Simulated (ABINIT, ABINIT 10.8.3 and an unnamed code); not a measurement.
# CaO2 (I4/mmm): Bethe-Salpeter spectra with ABINIT

Wanted: excitons and ε₂ of CaO2 (I4/mmm), with cost.

Method: PBEsol and many-body steps on it, plane waves, in ABINIT 10.8.3 and the unnamed code.

Most raw output is cut from this account.

## Step 1: The starting structure

Symmetry: I4/mmm, No. 139, tetragonal system. The conventional cell has a = 3.280 Å, b = 3.280 Å, c = 6.715 Å, α = 90.00°, β = 90.00°, γ = 90.00°. Nearest to Ca lie 10 O at 2.44 to 2.61 Å. Nearest to O lie 1 O at 1.50 Å and 5 Ca at 2.44 to 2.61 Å. Farther neighbours and most contacts between anions are not listed.

As a file:

```cif
data_structure
_symmetry_space_group_name_H-M 'I4/mmm'
_symmetry_Int_Tables_number 139
_cell_length_a 3.2802
_cell_length_b 3.2802
_cell_length_c 6.7151
_cell_angle_alpha 90.000
_cell_angle_beta 90.000
_cell_angle_gamma 90.000
_cell_volume 72.25
loop_
_atom_site_label
_atom_site_type_symbol
_atom_site_symmetry_multiplicity
_atom_site_Wyckoff_symbol
_atom_site_fract_x
_atom_site_fract_y
_atom_site_fract_z
_atom_site_occupancy
Ca1 Ca 2 b 0.50000 0.50000 0.00000 1
O1 O 4 e 0.50000 0.50000 0.38795 1
```

The cell and positions are those that the Materials Project relaxed with its own functionals (PBE, PBE+U or r2SCAN), kept fixed.

## Step 2: Empty states on the mesh, 4×4×4 mesh, 32 bands

This step: ABINIT 10.8.3; DFT, PBEsol, plane waves, norm-conserving pseudopotentials.

The sums over transitions need many empty states on a uniform mesh; this step solves for them.

run.abi

```
acell 3*1.0 Angstrom
rprim 
  -1.640122151100 1.640122151100 3.357568460000
  1.640122151100 -1.640122151100 3.357568460000
  1.640122151100 1.640122151100 -3.357568460000
ntypat 2
znucl 20 8
natom 3
typat 1 2 2
xred 
  0.500000000000 0.500000000000 0.000000000000
  0.887950980000 0.887950980000 0.000000000000
  0.112049020000 0.112049020000 0.000000000000
pp_dirpath "pseudos"
pseudos "Ca.upf, O.upf"
ecut 36
ngkpt 4 4 4
nshiftk 1
shiftk 0 0 0
kptopt 1
chksymbreak 0
iscf -2
irdden 1
istwfk *1
nband 32
nbdbuf 4
tolwfr 1e-09
nstep 60
prtvol 0
indata_prefix "in"
outdata_prefix "out"
tmpdata_prefix "tmp"
```

The run is started by

```
OMP_NUM_THREADS=1 mpirun -n 4 abinit run.abi > log
```

This step gave:

```yaml
gap: 2.935 eV
k_of_the_valence_top: 0.5, 0.5, 0.5
k_of_the_conduction_bottom: -0.25, -0.25, 0.25
least_direct_gap: 2.936 eV
k_points_computed: 13
lowest_point_of_the_top_converged_band_above_the_valence_top: 25.84 eV
```

On this mesh the gap is 2.935 eV.

The density comes from a self-consistent run that is not shown.

## Step 3: Screening, 4×4×4 mesh, 28 bands, screening to 98 eV

The RPA dielectric matrix is built and inverted for each q.

This step: RPA screening on PBEsol, plane waves, norm-conserving pseudopotentials.

run.abi, as its differences from that of step 2:

```diff
@@ -21,10 +21,11 @@
 chksymbreak 0
-iscf -2
-irdden 1
 istwfk *1
-nband 32
-nbdbuf 4
-tolwfr 1e-09
-nstep 60
-prtvol 0
+occopt 1
+irdwfk 1
+optdriver 3
+nband 28
+ecuteps 3.6
+inclvkb 2
+awtr 1
+symchi 1
 indata_prefix "in"
```

Numbers from this step:

* ε∞ with local fields, on this mesh, along the program's q direction: 3.310
* the same without local fields: 3.555
* plasma frequency: 28.98 eV
* plane waves in the screening matrix: 77

Local fields lower ε∞ by 7 %. On a Γ-centred mesh this coarse the value itself is usually too large, while a short band sum pulls it down.

## Step 4: Self-energy, 4×4×4 mesh, 28 bands, screening to 98 eV

The self-energy is evaluated for the states that the input lists, and the levels follow from it, in one-shot runs by the linearised quasiparticle equation.

This step: G0W0 on PBEsol, plane waves, norm-conserving pseudopotentials.

run.abi, as its differences from that of step 3:

```diff
@@ -24,8 +24,19 @@
 irdwfk 1
-optdriver 3
+optdriver 4
 nband 28
+gwcalctyp 0
+ecutsigx 36
+symsigma 1
+nkptgw 3
+kptgw 
+  0.5000000000 0.5000000000 0.5000000000
+  -0.2500000000 -0.2500000000 0.2500000000
+  0.0000000000 0.0000000000 0.0000000000
+bdgw 
+  10 13
+  10 13
+  10 13
 ecuteps 3.6
-inclvkb 2
-awtr 1
-symchi 1
+irdscr 1
+ppmodel 1
 indata_prefix "in"
```

Numbers from this step:

```yaml
g0w0_gap_on_the_points_computed: 5.784 eV
starting_gap_on_the_mesh: 2.935 eV
k_of_the_valence_top: 0.5, 0.5, 0.5
k_of_the_conduction_bottom: 0.5, 0.5, 0.5
least_direct_g0w0_gap_on_the_computed_points: 5.784 eV
```

The gap on the mesh goes from 2.93 eV to 5.78 eV, a correction of +2.85 eV.

The gap opens by 2.849 eV; the next steps shift the empty bands rigidly by 2.849 eV.

## Step 5: Excitons

Light makes an electron and a hole together. The Bethe-Salpeter equation adds their screened attraction and their exchange, in a window of bands around the gap.

This step: Bethe-Salpeter equation on PBEsol with a scissors shift, plane waves, norm-conserving pseudopotentials.

run.abi, as its differences from that of step 4:

```diff
@@ -24,19 +24,17 @@
 irdwfk 1
-optdriver 4
-nband 28
-gwcalctyp 0
-ecutsigx 36
-symsigma 1
-nkptgw 3
-kptgw 
-  0.5000000000 0.5000000000 0.5000000000
-  -0.2500000000 -0.2500000000 0.2500000000
-  0.0000000000 0.0000000000 0.0000000000
-bdgw 
-  10 13
-  10 13
-  10 13
+optdriver 99
+bs_calctype 1
+mbpt_sciss 2.849 eV
+bs_loband 7
+nband 18
+bs_exchange_term 1
+bs_coulomb_term 11
+bs_coupling 0
+bs_algorithm 1
+bs_freq_mesh 0 12 0.1 eV
+zcut 0.15 eV
 ecuteps 3.6
+ecutwfn 18
+inclvkb 2
 irdscr 1
-ppmodel 1
 indata_prefix "in"
```

Numbers from this step:

| Property | Result |
| --- | --- |
| direct gap of the transition levels | 5.785 eV |
| transitions in the window | 2240 |
| first strong exciton (over a fiftieth of the strongest listed) | 4.325 eV |
| lowest state | 4.325 eV |
| binding of the lowest state below the direct gap | 1.460 eV |
| Coulomb term of one mesh cell | 0.9344 eV |

The binding is 1.6 times the screened Coulomb term of one mesh cell (0.93 eV), so it is not shown settled.

The lowest state lies at 4.325 eV, 1.460 eV under the direct gap.

Lines within 3 meV are set at the lowest of them, and the highest group, which the list may cut short, is left out. Lines of the exciton spectrum (strongest = 100):

```tsv
position (eV)	lines merged	oscillator strength, relative
4.325	1	100
4.395	1	89
4.925	2	0.0
4.974	1	0.9
4.982	1	7.0
5.045	1	56
5.071	1	34
5.099	1	13
5.117	1	3.7
5.127	1	2.4
5.139	1	0.5
5.222	2	59
5.247	1	1.5
```

The ε₂ has structure finer than the step of the table below, so its rows give means over 0.5 eV, whole bins alone (the curve runs from 0 to 11.9 eV). Peaks (eV: height): BSE 5.60: 2.29, 7.80: 3.60, 8.60: 5.03, 10.70: 3.41, 11.50: 2.54; no electron-hole interaction 6.50: 1.97, 9.90: 5.26, 11.50: 8.26; Kohn-Sham, no shift 3.70: 1.86, 7.00: 5.33, 8.70: 8.03.

Mean over the three Cartesian directions of q; broadening 0.15 eV; transition window only. Limits: finite bands, cutoff and mesh; coarse k mesh; exciton not shown settled in the k mesh. The ε₂ by photon energy; means over each step:

```tsv
photon energy (eV)	BSE	no electron-hole interaction	Kohn-Sham, no shift
0.5	0.00350	0.00238	0.00846
1.0	0.00720	0.00485	0.0183
1.5	0.0114	0.00754	0.0321
2.0	0.0166	0.0106	0.0572
2.5	0.0234	0.0141	0.144
3.0	0.0337	0.0186	0.600
3.5	0.0538	0.0245	1.29
4.0	0.151	0.0331	1.34
4.5	0.325	0.0474	0.497
5.0	0.537	0.0789	0.501
5.5	1.71	0.242	0.661
6.0	1.20	0.733	1.84
6.5	0.596	1.55	2.38
7.0	0.646	1.03	4.43
7.5	1.56	0.467	4.12
8.0	2.85	0.545	4.22
8.5	4.20	0.916	6.60
9.0	4.24	1.95	5.33
9.5	3.89	2.89	3.05
10.0	3.15	4.79	2.12
10.5	3.00	3.94	2.24
11.0	2.40	4.66	2.82
11.5	2.10	6.78	2.81
```

## Step 6: Triplet (no exchange term)

run.abi, as its differences from that of step 5:

```diff
@@ -27,5 +27,5 @@
 mbpt_sciss 2.849 eV
-bs_loband 7
-nband 18
-bs_exchange_term 1
+bs_loband 10
+nband 14
+bs_exchange_term 0
 bs_coulomb_term 11
@@ -33,3 +33,3 @@
 bs_algorithm 1
-bs_freq_mesh 0 12 0.1 eV
+bs_freq_mesh 0 10 0.1 eV
 zcut 0.15 eV
```

The lowest triplet lies at 3.918 eV; without spin-orbit coupling triplets are dark, so no spectrum is read.

## Step 7: Beyond Tamm-Dancoff

run.abi, as its differences from that of step 6:

```diff
@@ -29,5 +29,5 @@
 nband 14
-bs_exchange_term 0
+bs_exchange_term 1
 bs_coulomb_term 11
-bs_coupling 0
+bs_coupling 1
 bs_algorithm 1
```

This step gave:

| Property | Result |
| --- | --- |
| direct gap of the transition levels | 5.785 eV |
| transitions in the window | 384 |
| lowest state | 4.38 eV |
| binding of the lowest state below the direct gap | 1.405 eV |
| Coulomb term of one mesh cell | 0.9344 eV |

The binding is 1.5 times the screened Coulomb term of one mesh cell (0.93 eV), so it is not shown settled.

The lowest state lies at 4.380 eV, 1.405 eV under the direct gap.

The ε₂ has structure finer than the step of the table below, so its rows give means over 0.5 eV, whole bins alone (the curve runs from 0 to 10 eV). Peaks (eV: height): BSE 5.60: 2.14, 7.80: 3.07, 8.50: 2.73, 8.90: 3.00; no electron-hole interaction 6.50: 1.94, 9.00: 1.99, 9.90: 3.76; Kohn-Sham, no shift 3.70: 1.84, 7.00: 3.88.

Mean over the three Cartesian directions of q; broadening 0.15 eV; transition window only. Limits: finite bands, cutoff and mesh; coarse k mesh; exciton not shown settled in the k mesh. ε₂ against photon energy; means over each step:

```tsv
photon energy (eV)	BSE	no electron-hole interaction	Kohn-Sham, no shift
0.5	0.00210	0.00133	0.00605
1.0	0.00436	0.00272	0.0134
1.5	0.00702	0.00428	0.0244
2.0	0.0104	0.00611	0.0464
2.5	0.0151	0.00838	0.129
3.0	0.0225	0.0114	0.582
3.5	0.0372	0.0157	1.27
4.0	0.0988	0.0223	1.31
4.5	0.269	0.0344	0.455
5.0	0.485	0.0631	0.443
5.5	1.58	0.223	0.577
6.0	1.11	0.709	1.69
6.5	0.520	1.52	1.99
7.0	0.525	0.998	3.13
7.5	1.23	0.419	2.22
8.0	2.26	0.479	0.551
8.5	2.31	0.818	0.374
9.0	2.42	1.78	0.154
9.5	1.32	2.29	0.0607
```

## Step 8: Dielectric constant by perturbation theory

This step: unnamed code; DFT, PBEsol, linear response to an electric field, plane waves, PAW.

The response to a uniform field gives ε∞, a yardstick for the screening that GW builds on its mesh.

input.yaml

```yaml
crystal:
  lattice:
    - [-1.6401221511, 1.6401221511, 3.35756846]
    - [1.6401221511, -1.6401221511, 3.35756846]
    - [1.6401221511, 1.6401221511, -3.35756846]
  atoms:
    - { symbol: Ca, position: [0.5, 0.5, 0.0] }
    - { symbol: O, position: [0.88795098, 0.88795098, 0.0] }
    - { symbol: O, position: [0.11204902, 0.11204902, 0.0] }
kpoints:
  mp_grid: { grid: [10, 10, 10] }
hamiltonian:
  xc: pbesol
scf:
  occupations: { method: fixed }
dielectric: {}
```

The run is started by

```
dft run input.yaml --threads 4 --pin off --max-ram 7372MiB --backend cpu --events-out ev --progress --plain --runs-dir out
```

It took 22 s on 4 threads; peak memory 0.72 GiB.

The field response gives a mean ε∞ of 3.51, which the model screening below takes as its input.

## Step 9: Model screening

This step: ABINIT 10.8.3; Bethe-Salpeter equation on PBEsol with a scissors shift, plane waves, norm-conserving pseudopotentials.

run.abi, as its differences from that of step 7:

```diff
@@ -27,9 +27,9 @@
 mbpt_sciss 2.849 eV
-bs_loband 10
-nband 14
+bs_loband 7
+nband 18
 bs_exchange_term 1
-bs_coulomb_term 11
-bs_coupling 1
-bs_algorithm 1
-bs_freq_mesh 0 10 0.1 eV
+bs_coulomb_term 21
+bs_coupling 0
+bs_algorithm 2
+bs_freq_mesh 0 12 0.1 eV
 zcut 0.15 eV
@@ -38,3 +38,6 @@
 inclvkb 2
-irdscr 1
+mdf_epsinf 3.51
+irdden 1
+bs_haydock_niter 300
+bs_haydock_tol -0.02 0
 indata_prefix "in"
```

The run is started by

```
OMP_NUM_THREADS=1 mpirun -n 4 abinit run.abi > log
```

Numbers from this step:

* direct gap of the transition levels: 5.785 eV
* transitions in the window: 2240
* Coulomb term of one mesh cell: 0.8819 eV

## Step 10: Window without empty bands

run.abi, as its differences from that of step 9:

```diff
@@ -27,9 +27,9 @@
 mbpt_sciss 2.849 eV
-bs_loband 7
-nband 18
+bs_loband 10
+nband 11
 bs_exchange_term 1
-bs_coulomb_term 21
+bs_coulomb_term 11
 bs_coupling 0
-bs_algorithm 2
-bs_freq_mesh 0 12 0.1 eV
+bs_algorithm 1
+bs_freq_mesh 0 9 0.05 eV
 zcut 0.15 eV
@@ -38,6 +38,3 @@
 inclvkb 2
-mdf_epsinf 3.51
-irdden 1
-bs_haydock_niter 300
-bs_haydock_tol -0.02 0
+irdscr 1
 indata_prefix "in"
```

The run stopped with an error.

The program's words: BSp%nbnds cannot be smaller than homo while BSp%nbnds = 11 and Dtset%nelect =    22.00

The fault put into this input: window without empty bands.

## Step 11: The runs together

```tsv
run	mesh	transitions	broadening (eV)	direct gap (eV)	lowest state (eV)	binding (eV)	mesh cell's term (eV)	tallest peak (eV)	height
excitons	4×4×4	2240	0.15	5.785	4.325	1.460	0.934	8.60	5.03
triplet (no exchange term)	4×4×4	384	0.15	5.785	3.918	1.867	0.934	-	-
beyond Tamm-Dancoff	4×4×4	384	0.15	5.785	4.380	1.405	0.934	7.80	3.07
model screening	4×4×4	2240	0.15	5.785	-	-	0.882	8.90	5.86
```

## Step 12: What came out

```json
{"excitons": "lowest state 4.325 eV (not settled in the k mesh)", "triplet (no exchange term)": "lowest state 3.918 eV (not settled in the k mesh)", "beyond Tamm-Dancoff": "lowest state 4.380 eV (not settled in the k mesh)", "model screening": "tallest peak 8.9 eV"}
```

In words: On the 4×4×4 mesh the lowest exciton lies at 4.325 eV, 1.460 eV below the direct gap; one cell of the mesh carries a screened Coulomb term of 0.93 eV by a cubic estimate, rough for this lattice, so this binding is not shown settled. Triplet (no exchange term), against «excitons (4×4×4)»: the lowest state moves by −0.407 eV (keys changed: bs_loband, nband, bs_exchange_term and bs_freq_mesh). Triplets are dark. Beyond Tamm-Dancoff, against «excitons (4×4×4)»: the lowest state moves by +0.055 eV (keys changed: bs_loband, nband, bs_coupling and bs_freq_mesh). Model screening, against «excitons (4×4×4)»: the tallest peak goes from 8.60 eV to 8.90 eV (keys changed: bs_coulomb_term, bs_algorithm, irdscr, mdf_epsinf, irdden, bs_haydock_niter and bs_haydock_tol). For «beyond Tamm-Dancoff» the program prints the energy to 0.01 eV alone, so further digits and smaller shifts mean nothing. A rigid shift treats all transitions alike. In the G0W0 table the openings from the upper filled bands to the empty bands at the same k run from +2.85 to +3.68 eV (median +3.07), where the shift is +2.85 eV, so peaks stand off by such differences. Lines within a few meV of each other can be one level split by numerical noise, or distinct levels. Screening is static and electronic alone, and only transitions inside the band window count. The 4×4×4 mesh is coarse for this cell, which bears on the long-range parts of exchange and screening.

[Paths, hosts, dates, memory and timing lines, banners, echoed tables and standing remarks are left out of the program output.]

[Logs are printed without paths, hosts, clocks, repeated set-up lines and the standing remarks that a program may print on its own settings, such as how far it seeks lower states.]

[Runs of the session that timed out or met a known fault of the program may be left out.]

[Hosts, paths, dates, database ids (printed as entryN), source tags and the programs' standing remarks are cut or masked in the printed files.]

[G0W0 gaps are taken among the corrected bands and points alone; a level outside them can change the order at an edge.]

[Where the unnamed code stands beside ABINIT at settings called matched, ABINIT's density can come from a denser mesh and the files from another edition; pairs whose starting gaps differed by over 0.03 eV were left out, so agreement reads better than it is.]
